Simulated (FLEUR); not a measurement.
Magnetic state of LaCrAsO from several starts. The structure is tetragonal, space group P4/nmm (No. 129). The conventional cell has a = 4.041 Å, b = 4.041 Å, c = 8.986 Å, α = 90.00°, β = 90.00°, γ = 90.00°. Nearest to La lie 4 O at 2.36 Å. Cr has 4 As at 2.49 Å nearest. Nearest to As lie 4 Cr at 2.49 Å. O has 4 La at 2.36 Å nearest. Farther neighbours and most contacts between anions are not listed. The calculation used PBE; all-electron FLAPW, Dirac cores, scalar-relativistic bands (and 1 further level or step) in FLEUR MaX-R8.1, with kmax 3.82 1/bohr, gmax 11.5 1/bohr, muffin tin radii La: 2.78, Cr: 2.3, As: 2.3, O: 1.57 bohr, lmax La: [10, 8], Cr: [8, 6], As: [8, 6], O: [6, 4], hist occupations, smearing width 0.1 eV, mixer Anderson, mixing 0.05, max iterations 90, stop 2.00e-5 me/bohr³, collinear spin, 8×8×4 k-mesh, mesh matched on, starting moments 0 0 2.5 -2.5 0 0 0 0 μB in one of its runs. The lowest state found is antiferromagnetic (initial antiferro +-), the largest site spin moment is 2.58 μB and the next finished state is ferromagnetic, with opposed induced moments, 140 meV a seeded atom higher. The orbital moment on the atom of largest spin, along its spin (spin–orbit run) is -0.0153 μB. It took 3 runs, 77 min in all on 4 MPI ranks of Arm Neoverse V1, shared host (the runs of this entry). The lowest state found is antiferromagnetic, reached from the start antiferro +-, with moments up to 2.58 μB. The next finished state costs 140 meV a seeded atom. This is the lowest of 2 finished starts, no proof of the ground state.

[Hosts, paths, dates, database ids (printed as entryN), source tags and the programs' standing remarks are cut or masked in the printed files.]

[Where a cell is said to come from a database of computed structures, the database is the Materials Project.]
